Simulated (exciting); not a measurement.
Consider Cu2O (Cuprite), space group Pn-3m.

```cif
data_structure
_symmetry_space_group_name_H-M 'P 1'
_symmetry_Int_Tables_number 1
_cell_length_a 4.2600
_cell_length_b 4.2600
_cell_length_c 4.2600
_cell_angle_alpha 90.000
_cell_angle_beta 90.000
_cell_angle_gamma 90.000
_cell_volume 77.31
loop_
_atom_site_label
_atom_site_type_symbol
_atom_site_fract_x
_atom_site_fract_y
_atom_site_fract_z
_atom_site_occupancy
Cu1 Cu 0.75000 0.25000 0.75000 1
Cu2 Cu 0.75000 0.75000 0.25000 1
Cu3 Cu 0.25000 0.75000 0.75000 1
Cu4 Cu 0.25000 0.25000 0.25000 1
O5 O 0.50000 0.50000 0.50000 1
O6 O 0.00000 0.00000 0.00000 1
```

Absorber: atom 1, with 2 O at 1.84 Å (linear, site symmetry -3m). Method: exciting, all-electron LAPW+lo, LDA, exchange and screened direct term (singlet BSE), 4×4×4 shifted k points, 28 conduction bands, |G+q| up to 3 bohr⁻¹ (2 in the exchange term), full RPA screening with nempty = 54, Lorentzian half width 0.45 eV.

The database entry behind the starting cell differs from later determinations by our own check (0.1 to 0.3 % short, probably kX units), so it need not match the best structure at ambient conditions.

What does the Cu L₃ spectrum look like, and is there a bound core exciton?

Bound core exciton? Undecided on this mesh: the first bright state (over 5 % of the brightest) lies at -0.34 eV from the Kohn–Sham onset and at -0.52 eV from the lowest bare transition of its own mesh. Maxima (height): -0.3 eV (1.00) and 11.9 eV (0.35).

Energy from the Kohn–Sham onset, core level to the lowest empty state found on the meshes used; Im ε in relative units:

| E (eV) | Im ε |
| --- | --- |
| -4.5 | 0.02 |
| -4.0 | 0.03 |
| -3.5 | 0.03 |
| -3.0 | 0.04 |
| -2.5 | 0.06 |
| -2.0 | 0.09 |
| -1.5 | 0.15 |
| -1.0 | 0.32 |
| -0.5 | 0.84 |
| 0.0 | 0.89 |
| 0.5 | 0.70 |
| 1.0 | 0.60 |
| 1.5 | 0.51 |
| 2.0 | 0.42 |
| 2.5 | 0.35 |
| 3.0 | 0.34 |
| 3.5 | 0.34 |
| 4.0 | 0.33 |
| 4.5 | 0.29 |
| 5.0 | 0.28 |
| 5.5 | 0.26 |
| 6.0 | 0.23 |
| 6.5 | 0.22 |
| 7.0 | 0.22 |
| 7.5 | 0.22 |
| 8.0 | 0.20 |
| 8.5 | 0.18 |
| 9.0 | 0.16 |
| 9.5 | 0.17 |
| 10.0 | 0.18 |
| 10.5 | 0.19 |
| 11.0 | 0.22 |
| 11.5 | 0.30 |
| 12.0 | 0.34 |
| 12.5 | 0.30 |
| 13.0 | 0.27 |
| 13.5 | 0.25 |
| 14.0 | 0.24 |
| 14.5 | 0.23 |
| 15.0 | 0.22 |
| 15.5 | 0.20 |
| 16.0 | 0.19 |
| 16.5 | 0.19 |
| 17.0 | 0.21 |
| 17.5 | 0.23 |
| 18.0 | 0.24 |
| 18.5 | 0.24 |
| 19.0 | 0.27 |
| 19.5 | 0.31 |

Binding energies aren't converged on 64 k points, and fine structure above the first lines is partly noise of the mesh. Exchange and the short-range direct term aren't converged in the kernel cutoff. The zero comes from the unshifted 4×4×4 ground-state mesh; it is exact only where the band minimum lies on that mesh. The conduction states carry no spin here, so the exchange coupling to the spinor core hole is only partly held. This core level is treated alone, with no coupling to its spin–orbit partner. The structure is a published determination, not relaxed.

Wall times in the study that this comes from, which may hold more runs than are used here (exciting, LDA, LAPW, Cu2O, 6 atoms, k-mesh 4×4×4), all on 4 MPI ranks of Arm Neoverse V2, shared host:

| run | empty bands | runs | wall time |
| --- | --- | --- | --- |
| SCF | – | 2 | 1.8 to 1.9 min each |
| core-level BSE | 28 | 1 | 25 min |

Each time is that of one step. Some steps read the files of earlier runs, which need not all be listed here.

[Banner, clock and machine lines of the logs are left out without a mark of their own.]

[Logs are printed without paths, hosts, clocks, repeated set-up lines and the standing remarks that a program may print on its own settings, such as how far it seeks lower states.]

[Hosts, paths, dates, database ids (printed as entryN), source tags and the programs' standing remarks are cut or masked in the printed files.]
